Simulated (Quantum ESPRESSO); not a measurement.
# The (100) face of wurtzite AlN (24-atom slab): surface electronic structure

How far below the vacuum do the levels of the (100) face of wurtzite AlN (24-atom slab) lie, and where along the normal do they sit?

Program: Quantum ESPRESSO 7.5. Level of theory: DFT, PBEsol, plane waves, ultrasoft GBRV pseudopotentials, scalar-relativistic. Results are calculated unless marked as measured.

Report form: the programs' logs are mostly left out.

## Step 1: The starting structure

The cell holds 24 atoms: 12 Al and 12 N. Its edges and angles: a = 3.113 Å, b = 4.981 Å, c = 27.378 Å, α = 90.0°, β = 90.0°, γ = 90.0°. It derives from AlN. How the cell was made: stoichiometric; both faces alike; atoms in the cell: 24. Regions: L1, 2 atoms (1 Al and 1 N); L2, 2 atoms (1 Al and 1 N); L3, 2 atoms (1 Al and 1 N); mid, 4 atoms (2 Al and 2 N); rest, 14 atoms (7 Al and 7 N). Vacuum lies along c.

## Step 2: Relaxation

Levels and vacuum steps follow bond lengths, so the atoms are relaxed first. 8 atoms are held to stand for the bulk.

Contents of relax.in:

```
&control
  calculation = 'relax'
  prefix = 'pes'
  outdir = './tmp'
  pseudo_dir = './pp'
  tprnfor = .true.
  nstep = 45
  forc_conv_thr = 0.00117
/
&system
  ibrav = 0
  nat = 24
  ntyp = 2
  ecutwfc = 40.0
  ecutrho = 200.0
  occupations = 'smearing'
  nbnd = 66
  smearing = 'fd'
  degauss = 0.00147
/
&electrons
  conv_thr = 1.4e-07
  mixing_beta = 0.3
  electron_maxstep = 120
  mixing_mode = 'local-TF'
/
&ions
/
ATOMIC_SPECIES
Al 26.9815 al_pbesol_v1.uspp.F.UPF
N 14.0070 n_pbesol_v1.2.uspp.F.UPF
CELL_PARAMETERS angstrom
 3.113000000 0.000000000 0.000000000
 0.000000000 4.981000000 0.000000000
 0.000000000 0.000000000 27.378331104
ATOMIC_POSITIONS crystal
Al 1.000000000 0.500000000 0.762585967
N 1.000000000 0.120000000 0.762585967
Al 0.500000000 0.000000000 0.729762721
N 0.500000000 0.620000000 0.729762721
Al 0.500000000 0.500000000 0.664116229
N 0.500000000 0.120000000 0.664116229
Al 1.000000000 0.000000000 0.631292984
N 1.000000000 0.620000000 0.631292984
Al 1.000000000 0.500000000 0.565646492 0 0 0
N 1.000000000 0.120000000 0.565646492 0 0 0
Al 0.500000000 0.000000000 0.532823246 0 0 0
N 0.500000000 0.620000000 0.532823246 0 0 0
N 0.500000000 0.120000000 0.467176754 0 0 0
Al 0.500000000 0.500000000 0.467176754 0 0 0
Al 1.000000000 0.000000000 0.434353508 0 0 0
N 1.000000000 0.620000000 0.434353508 0 0 0
Al 1.000000000 0.500000000 0.368707016
N 1.000000000 0.120000000 0.368707016
N 0.500000000 0.620000000 0.335883771
Al 0.500000000 0.000000000 0.335883771
Al 0.500000000 0.500000000 0.270237279
N 0.500000000 0.120000000 0.270237279
Al 1.000000000 0.000000000 0.237414033
N 1.000000000 0.620000000 0.237414033
K_POINTS automatic
8 4 1 0 0 0
```

On the command line:

```bash
OMP_NUM_THREADS=1 mpirun -n 4 pw.x -nk 4 -in relax.in > relax.out
```

It took 50 min on 4 MPI ranks of Arm Neoverse N1, shared host.

The steps of the relaxation:

```csv
step,energy less that of the first step (eV),largest force (eV/Å)
1,0.0000,2.5930
2,-0.4631,1.9765
3,-0.7462,1.2213
4,-0.8848,0.6561
5,-0.9121,0.3145
6,-0.9311,0.3105
7,-0.9385,0.2311
8,-0.9442,0.2031
9,-0.9468,0.2050
10,-0.9490,0.1926
11,-0.9504,0.1696
12,-0.9513,0.1652
13,-0.9518,0.1630
14,-0.9523,0.1617
15,-0.9527,0.1611
16,-0.9531,0.1612
17,-0.9533,0.1619
```

The atoms that moved most (Å):

```csv
atom,dx,dy,dz,length
Al1,0.000,-0.117,-0.247,0.273
Al23,0.000,-0.117,0.247,0.273
Al3,0.000,0.044,0.087,0.097
Al21,0.000,0.044,-0.087,0.097
N4,0.000,0.033,0.013,0.036
N22,0.000,0.033,-0.013,0.036
N2,0.000,0.020,-0.028,0.035
N24,0.000,0.020,0.028,0.035
```

A gap read on the k-mesh alone can miss the band edges.

This step gave:

```yaml
free_energy: -4399.0762 eV
fermi_energy: 3.276 eV
gap_on_the_k_mesh: 2.790 eV
```

The relaxation ends 40 meV an atom lower, with a reported largest force of 0.16 eV/Å.

## Step 3: Self-consistent run

The self-consistent run comes first.

Contents of scf.in:

```
&control
  calculation = 'scf'
  prefix = 'pes'
  outdir = './tmp'
  pseudo_dir = './pp'
  tprnfor = .true.
/
&system
  ibrav = 0
  nat = 24
  ntyp = 2
  ecutwfc = 40.0
  ecutrho = 200.0
  occupations = 'smearing'
  nbnd = 66
  smearing = 'fd'
  degauss = 0.00147
/
&electrons
  conv_thr = 1.4e-07
  mixing_beta = 0.3
  electron_maxstep = 120
  mixing_mode = 'local-TF'
/
ATOMIC_SPECIES
Al 26.9815 al_pbesol_v1.uspp.F.UPF
N 14.0070 n_pbesol_v1.2.uspp.F.UPF
CELL_PARAMETERS angstrom
 3.112999760 0.000000000 0.000000000
 0.000000000 4.980998850 0.000000000
 0.000000000 0.000000000 27.378328580
ATOMIC_POSITIONS crystal
Al 1.000000000 0.476490520 0.753561430
N 1.000000000 0.124022840 0.761555230
Al 0.500000000 0.008740180 0.732926020
N 0.500000000 0.626688290 0.730220760
Al 0.500000000 0.500298470 0.663031910
N 0.500000000 0.120415330 0.664260150
Al 1.000000000 0.004568750 0.631865800
N 1.000000000 0.621156490 0.631430710
Al 1.000000000 0.500000000 0.565646490
N 1.000000000 0.120000000 0.565646490
Al 0.500000000 0.000000000 0.532823250
N 0.500000000 0.620000000 0.532823250
N 0.500000000 0.120000000 0.467176750
Al 0.500000000 0.500000000 0.467176750
Al 1.000000000 0.000000000 0.434353510
N 1.000000000 0.620000000 0.434353510
Al 1.000000000 0.504568750 0.368134200
N 1.000000000 0.121156490 0.368569290
N 0.500000000 0.620415330 0.335739850
Al 0.500000000 0.000298470 0.336968090
Al 0.500000000 0.508740180 0.267073980
N 0.500000000 0.126688290 0.269779240
Al 1.000000000 -0.023509480 0.246438570
N 1.000000000 0.624022840 0.238444770
K_POINTS automatic
8 6 1 0 0 0
```

On the command line:

```bash
OMP_NUM_THREADS=1 mpirun -n 4 pw.x -nk 4 -in scf.in > scf.out
```

Wall time 6.5 min (4 MPI ranks); 26 min of CPU time.

Numbers from this step:

| Quantity | Value |
| --- | --- |
| free energy | -4399.0764 eV |
| Fermi energy | 3.277 eV |

## Step 4: Planar potential and vacuum level

pp.x writes the bare plus Hartree potential and average.x takes its planar mean, whose flat part in the vacuum is the vacuum level.

Contents of pp.in:

```
&inputpp
  prefix = 'pes'
  outdir = './tmp'
  filplot = 'v.dat'
  plot_num = 11
/
```

Contents of average.in:

```
1
v.dat
1.0
400
3
3.779
```

On the command line:

```bash
OMP_NUM_THREADS=1 pp.x -in pp.in > pp.out
OMP_NUM_THREADS=1 average.x < average.in > average.out
```

Run time: 2.4 s. Hardware: 1 MPI rank.

This step gave:

```
ionisation potential, upper face                                    : 5.735 eV
upper vacuum level less the lowest empty level (Kohn–Sham affinity) : 2.945 eV
ionisation potential, lower face                                    : 5.735 eV
```

The planar mean, electrostatic potential oscillates, so the rows of the table below give means over windows of 1.37 Å about each position, cut where the curve ends. Its maxima inside the range that stand out by 2 % of the span (Å: eV): 8.3: 1.12, 9.7: -9.18, 11.0: 0.809, 12.3: -8.83, 13.7: 0.774, 15.1: -8.83, 16.4: 0.809, 17.7: -9.18, 19.1: 1.12. Its minima: 7.3: -12.3, 9.3: -10.4, 10.0: -10.5, 12.0: -10.3, 12.7: -10.3, 14.6: -10.3, 15.4: -10.3, 17.4: -10.5, 18.1: -10.4, 20.1: -12.3.

From the valence-band maximum. Table of planar mean, electrostatic potential by z; means over each step:

z (Å), planar mean, electrostatic potential (eV) and a bar from the least value:
```
     0.69        5.7 ##############################
     2.06        5.7 ##############################
     3.43        5.7 ##############################
     4.79        5.4 #############################
     6.17       -3.2 ##########
     7.54       -7.3 
     8.91       -5.2 #####
    10.28       -6.1 ###
    11.65       -5.6 ####
    13.02       -5.7 ####
    14.39       -5.9 ####
    15.76       -5.4 #####
    17.12       -6.3 ###
    18.50       -5.0 ######
    19.86       -7.5 
    21.23       -3.0 ##########
    22.61        5.5 #############################
    23.98        5.7 ##############################
    25.35        5.7 ##############################
    26.71        5.7 ##############################
```

## Step 5: Projected DOS and spectra

projwfc.x splits the states by atom and shell, which the spectra need, since each shell has its own cross section.

Contents of projwfc.in:

```
&projwfc
  prefix = 'pes'
  outdir = './tmp'
  filpdos = 'pes'
  ngauss = 0
  degauss = 0.00882
  DeltaE = 0.05
  Emin = -26.72
  Emax = 15.28
/
```

On the command line:

```bash
OMP_NUM_THREADS=1 mpirun -n 4 projwfc.x -in projwfc.in > projwfc.out
```

Wall time 4.9 s (4 MPI ranks); 21 s of CPU time.

Numbers from this step:

- zero of energy: valence-band maximum
- gap from the DOS mesh: 2.79 eV
- share of occupied states in no projected shell: 0.0078 of the occupied states in the window

The DOS has structure finer than the step of the table below, so its rows give means over 1 eV, whole bins alone (the curve runs from -15.8 to 7.30 eV). Peaks (eV: height): total -12.9: 14.8, -2.5: 15.1, -1.2: 23.2, -0.1: 14.4; N 2p -5.2: 8.86, -1.2: 20.3, -0.1: 12.4; Al 3p 3.9: 4.71, 5.6: 5.59, 6.3: 5.32, 7.0: 4.53; N 2s -12.9: 10.5, -12.2: 6.30, 5.7: 1.98; Al 3s -13.9: 0.908, -5.2: 2.14, 5.6: 0.991, 7.1: 0.940.

DOS against E, zero at the valence-band maximum; means over each step; values in states/eV/cell:

```csv
E (eV),total,N 2p,Al 3p,N 2s,Al 3s
-15,2.75,0.0270,0.660,1.41,0.641
-14,7.33,0.0726,2.05,4.38,0.801
-13,10.4,0.0606,2.65,7.12,0.507
-12,3.52,0.0566,0.841,2.42,0.189
-11,0,0,0,0,0
-10,0,0,0,0,0
-9,0,0,0,0,0
-8,0,0,0,0,0
-7,0.00195,0.00112,5.0e-4,0,3.1e-4
-6,4.64,2.85,0.918,0.112,0.738
-5,12.1,7.73,1.97,0.535,1.75
-4,8.21,5.57,1.30,0.424,0.843
-3,11.1,8.20,1.83,0.277,0.652
-2,15.3,12.4,2.09,0.182,0.439
-1,16.0,14.1,1.41,0.0781,0.183
0,4.71,4.10,0.409,0.0824,0.0299
1,0,0,0,0,0
2,5.0e-5,0,1.1e-5,1.2e-5,2.0e-5
3,1.13,0.191,0.491,0.134,0.262
4,2.92,0.366,1.85,0.178,0.407
5,5.49,0.718,2.75,0.757,0.381
6,11.0,1.49,4.88,1.56,0.707
```

Sums over each group's atoms; a table of it gives point samples, which can step over narrow peaks. Table of DOS of the group by E, zero at the valence-band maximum; 7 of 20 lines; values in states/eV:

```csv
E (eV),other layers: N 2p,middle: N 2p,other layers: Al 3p,layer 2: N 2p,layer 3: N 2p,layer 1: N 2p,other layers: N 2s
-15,0.0161,0.00411,0.398,0.00196,0.00220,0.00245,0.841
-14,0.0465,0.0133,1.18,0.00630,0.00568,0.00539,2.52
-13,0.0334,0.00907,2.01,0.00540,0.00393,0.00623,5.38
-12,0.0285,6.2e-5,0.432,0.00555,0.00148,0.0207,1.18
-11,0,0,0,0,0,0,0
-10,0,0,0,0,0,0,0
-9,0,0,0,0,0,0,0
-8,0,0,0,0,0,0,0
-7,0,0,0,0,0,0,0
-6,1.37,0.498,0.445,0.233,0.139,0.0343,0.0432
-5,4.95,1.39,1.30,0.986,0.705,0.344,0.404
-4,2.71,0.880,0.624,0.726,0.297,0.170,0.257
-3,3.89,0.756,0.833,0.876,0.508,0.224,0.106
-2,7.63,2.42,1.29,0.804,1.02,0.793,0.0910
-1,9.35,2.74,0.876,0.936,1.54,1.67,0.0428
0,4.04,0.0414,0.442,0.150,0.581,3.06,0.0976
1,0,0,0,0,0,0,0
2,0,0,0,0,0,0,0
3,0.0715,0.00321,0.146,0.0260,0.00539,0.0243,0.0736
4,0.262,0.00624,1.40,0.0780,0.00549,0.109,0.138
5,0.464,0.143,2.01,0.0861,0.0458,0.0737,0.484
6,0.788,0.274,2.72,0.0746,0.108,0.0830,0.883
7,0.698,0.188,2.34,0.106,0.105,0.0986,0.716
```

This run's widths, added to any smearing of the DOS itself: Gaussian 0.35 eV, Lorentzian 0.1 eV plus 0.05 an eV of depth. The intensity by binding energy, zero at the valence-band maximum; values in % of the maximum within 13 eV:

```csv
binding energy (eV),21.2 eV,40.8 eV,1486.7 eV,5414.7 eV,9251.7 eV
-1,1.45,1.67,0.594,0.484,0.481
0,44.1,61.7,9.85,5.56,4.97
1,88.0,90.4,17.6,8.83,7.70
2,70.2,69.3,20.1,14.2,13.8
3,44.2,45.4,18.8,16.6,17.0
4,32.4,34.2,21.5,21.8,23.0
5,41.9,43.8,32.4,35.5,38.2
6,16.3,16.3,13.0,14.6,15.8
7,1.93,2.08,2.24,2.37,2.49
8,0.807,1.02,1.82,1.86,1.91
9,0.470,0.794,2.31,2.33,2.35
10,0.314,0.898,3.81,3.81,3.83
11,0.227,1.73,8.94,8.87,8.88
12,-,9.29,47.4,46.5,46.4
13,-,13.2,100,100,100
14,-,10.1,71.9,73.3,74.0
15,-,4.51,32.2,33.9,34.8
```

Maxima picked by a test of local sharpness, so broad peaks and shoulders can be missing; peaks within 0.45 eV of a curve's cut are left out. Valence peaks, by row:

```csv
photon energy (eV),binding energy (eV),height (% of the maximum within 13 eV),main shell,its share (%)
21.2,5.076,42.2,N 2p,98.33
21.2,1.226,100,N 2p,99.65
21.2,0.07563,48.08,N 2p,99.72
40.8,12.93,13.2,N 2s,87.28
40.8,5.026,43.81,N 2p,93.05
40.8,1.226,100,N 2p,98.5
40.8,0.07563,66.88,N 2p,98.3
1487,13.08,101,N 2s,92.51
1487,5.076,32.62,Al 3s,49.8
1487,2.576,21.19,N 2p,38.23
1487,1.376,22.07,N 2p,60.93
1487,0.07563,10.62,N 2p,57.09
5415,13.13,101.3,N 2s,90.93
5415,5.126,35.9,Al 3s,70.45
5415,2.676,17.33,Al 3s,54.69
5415,0.07563,5.946,N 2s,46.75
9252,13.13,101.5,N 2s,90.12
9252,5.126,38.67,Al 3s,75.2
9252,2.676,17.52,Al 3s,62.16
9252,0.07563,5.298,N 2s,51.84
```

The intensity has structure finer than the step of the table below, so its rows give means over 1 eV, whole bins alone (the curve runs from -15.8 to 1.40 eV). Peaks (eV: height): Al K-beta -13.3: 98.7, -5.2: 85.9, -2.0: 100.0; Al K-beta, E along x -13.2: 105, -5.2: 82.2, -2.3: 110; Al K-beta, E along y -13.2: 105, -5.0: 90.1, -1.5: 97.4; Al K-beta, E along z -13.4: 87.1, -5.2: 86.9, -2.4: 108; Al L2,3 -13.9: 39.7, -5.2: 99.9.

Shapes are the site's partial DOS without matrix elements, which overweights lines from ligand s bands. Intensity against emission energy less the core level's binding energy, zero at the valence-band maximum; means over each step; 7 of 9 lines; values in % of the unpolarised maximum:

```csv
emission energy less the core level's binding energy (eV),Al K-beta,"Al K-beta, E along x","Al K-beta, E along y","Al K-beta, E along z","Al L2,3",N K,"N K, E along x"
-15,38.9,41.2,39.7,35.8,28.8,0.268,0.256
-14,79.8,86.2,80.4,72.7,38.8,0.459,0.434
-13,92.4,99.3,99.2,78.6,28.7,0.505,0.408
-12,48.9,57.9,53.0,35.7,12.4,0.447,0.338
-11,14.9,17.8,15.8,11.2,2.96,0.306,0.297
-10,7.06,7.90,7.44,5.85,1.51,0.368,0.379
-9,5.26,5.62,5.49,4.66,1.27,0.536,0.561
-8,5.76,5.89,6.02,5.39,1.61,0.926,0.979
-7,11.4,11.0,12.3,10.7,4.30,2.53,2.68
-6,48.0,47.0,49.6,47.3,45.3,18.8,21.0
-5,81.7,77.4,86.1,81.4,90.9,40.4,41.0
-4,72.2,67.7,76.0,73.0,53.7,36.0,37.9
-3,87.6,91.9,74.5,96.6,39.0,49.0,54.5
-2,99.0,106,87.3,104,27.9,75.4,80.0
-1,69.2,65.1,71.9,70.7,12.3,79.5,76.5
0,26.5,19.1,19.4,40.9,2.70,28.5,17.7
```

Shapes are the site's partial DOS without matrix elements, which overweights lines from ligand s bands. Emission peaks, by row:

```csv
line,energy (eV),height (%)
Al K-beta,-13.28,98.84
Al K-beta,-5.176,86.05
Al K-beta,-1.976,100
"Al K-beta, E along x",-13.23,104.9
"Al K-beta, E along x",-5.226,82.28
"Al K-beta, E along x",-2.276,110.5
"Al K-beta, E along y",-13.18,105.4
"Al K-beta, E along y",-5.026,90.24
"Al K-beta, E along y",-3.626,76.55
"Al K-beta, E along y",-1.476,97.46
"Al K-beta, E along z",-13.38,87.22
"Al K-beta, E along z",-5.226,86.9
"Al K-beta, E along z",-2.426,108.5
"Al K-beta, E along z",-0.1756,51.7
"Al L2,3",-13.88,39.7
"Al L2,3",-5.176,100
N K,-5.076,42.64
N K,-1.276,100
N K,-0.1756,38.98
"N K, E along x",-5.226,42.28
"N K, E along x",-1.376,94.76
"N K, E along y",-4.976,48.93
"N K, E along y",-3.526,38.85
"N K, E along y",-1.226,125
"N K, E along z",-5.126,37.77
"N K, E along z",-1.376,82.26
"N K, E along z",-0.07563,77.81
```

Broadened DOS, unweighted empty DOS against E, zero at the valence-band maximum; read off at these points:

E (eV), broadened DOS, unweighted empty DOS (states/eV/cell) and a bar:
```
    -0.95        0.0 
    -0.65        0.0 
    -0.45        0.0 
    -0.15        0.0 
     0.05        0.0 
     0.35        0.0 
     0.65        0.0 
     0.85        0.0 
     1.15        0.0 
     1.45        0.0 
     1.65        0.0 
     1.95        0.0 
     2.15        0.0 
     2.45        0.0 
     2.75        0.3 #
     2.95        0.8 ##
     3.25        2.0 #####
     3.55        3.4 #########
     3.75        4.3 ############
     3.85        4.4 ############
     4.05        3.2 #########
     4.25        1.5 ####
     4.55        1.2 ###
     4.85        3.8 ##########
     5.05        6.4 #################
     5.35        9.3 #########################
     5.65       10.7 #############################
     5.85       10.4 ############################
     6.15       10.8 #############################
     6.25       11.0 ##############################
     6.35       11.0 ##############################
     6.65        9.5 ##########################
```

The spectra weight each projected shell by its atomic cross section (Dirac–Hartree–Slater) and angular factor, for unpolarised light with the analyser at 54.7° from the beam. Broadening, on top of any smearing of the DOS itself: a Gaussian of 0.35 eV and a Lorentzian of 0.1 eV plus 0.05 times the binding energy (full widths). Each atom is damped by exp[−depth/(λ cos θ)], θ = 30° from the normal, λ from the universal curve. Curves are cut 10 eV under the photon energy, above any shell that the free atom's threshold puts out of reach, or at the lower edge of the window: 11.2 eV at 21.2 eV, 15.8 eV at 40.8 eV, 15.8 eV at 1486.7 eV, 15.8 eV at 5414.7 eV and 15.8 eV at 9251.7 eV. Dipole terms alone, which is rough above 3 keV; no background, satellites or final-state effects.

Share of each shell in the spectrum's area (%), by photon energy:

```csv
shell,21.2 eV,40.8 eV,1486.7 eV,5414.7 eV,9251.7 eV
Al 3s,0.4,1.2,16.6,26.3,29.8
Al 3p,0.4,1.9,4.6,2.2,1.5
N 2s,0.0,10.0,67.7,68.4,66.9
N 2p,99.2,86.9,11.1,3.1,1.8
```

(Continued in part 2 of 2.)

[Logs are printed without paths, hosts, clocks, repeated set-up lines and the standing remarks that a program may print on its own settings, such as how far it seeks lower states.]

[Hosts, paths, dates, database ids (printed as entryN), source tags and the programs' standing remarks are cut or masked in the printed files.]

[Maps of the electrostatic potential energy from the unnamed code leave out the sawtooth potential of an applied field or a dipole correction, so their vacuum need not be flat; work functions include it.]
